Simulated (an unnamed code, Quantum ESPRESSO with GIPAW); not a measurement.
# Which form of NaH? 23Na NMR of its polymorphs

All values are calculated: GIPAW with PBE, plane-wave PAW files from pslibrary 1.0.0 recipes, without spin-orbit coupling and without the macroscopic shape term, which differs by a few ppm between crystals (Quantum ESPRESSO with GIPAW, a patched development version). 

Some cells are computed entries of the Materials Project and may be hypothetical forms.

2 structures of NaH from crystal databases, some of which may be hypothetical or stable only far from ambient conditions:

```tsv
form	space group	atoms in the primitive cell	its edges (Å)	geometry	Na sites
A	Fm-3m	2	3.45, 3.45, 3.45	atoms relaxed	NaH6 (1 atom)
B	Pm-3m	2	2.96, 2.96, 2.96	atoms relaxed	NaH8 (1 atom)
```

One of them gives these 23Na lines:

```tsv
σ_iso (ppm)	relative area	span (ppm)
577.5	1	0.0
```

**Question.** Which form is it?

Form B (Pm-3m). The calculated lines of all forms:

```tsv
form	σ_iso (ppm)	relative area	span (ppm)
A	535.6	1	0.0
B	577.5	1	0.0
```

What tells it apart: from A, the position, 42 ppm apart, the form with more neighbours being the more shielded.

Measured cost of this study's runs, whether or not they are used above (PBE, NaH, 2 atoms, k-mesh 8×8×8), on shared hosts:

| program | run | cutoff | hardware | wall time |
| --- | --- | --- | --- | --- |
| unnamed code | SCF and fields at the nuclei | 420 eV | 2 threads of Arm Neoverse V2 | 0.36 s |
| unnamed code | SCF and fields at the nuclei | 420 eV | 4 threads of AMD EPYC 9R45 (Zen 5) | 0.23 s |

Each time is that of one step. Some steps read the files of earlier runs, which need not all be listed here.

[Logs are printed without paths, hosts, clocks, repeated set-up lines and the standing remarks that a program may print on its own settings, such as how far it seeks lower states.]

[Hosts, paths, dates, database ids (printed as entryN), source tags and the programs' standing remarks are cut or masked in the printed files.]

[This study's Quantum ESPRESSO runs used a patched development version (8.0dev).]
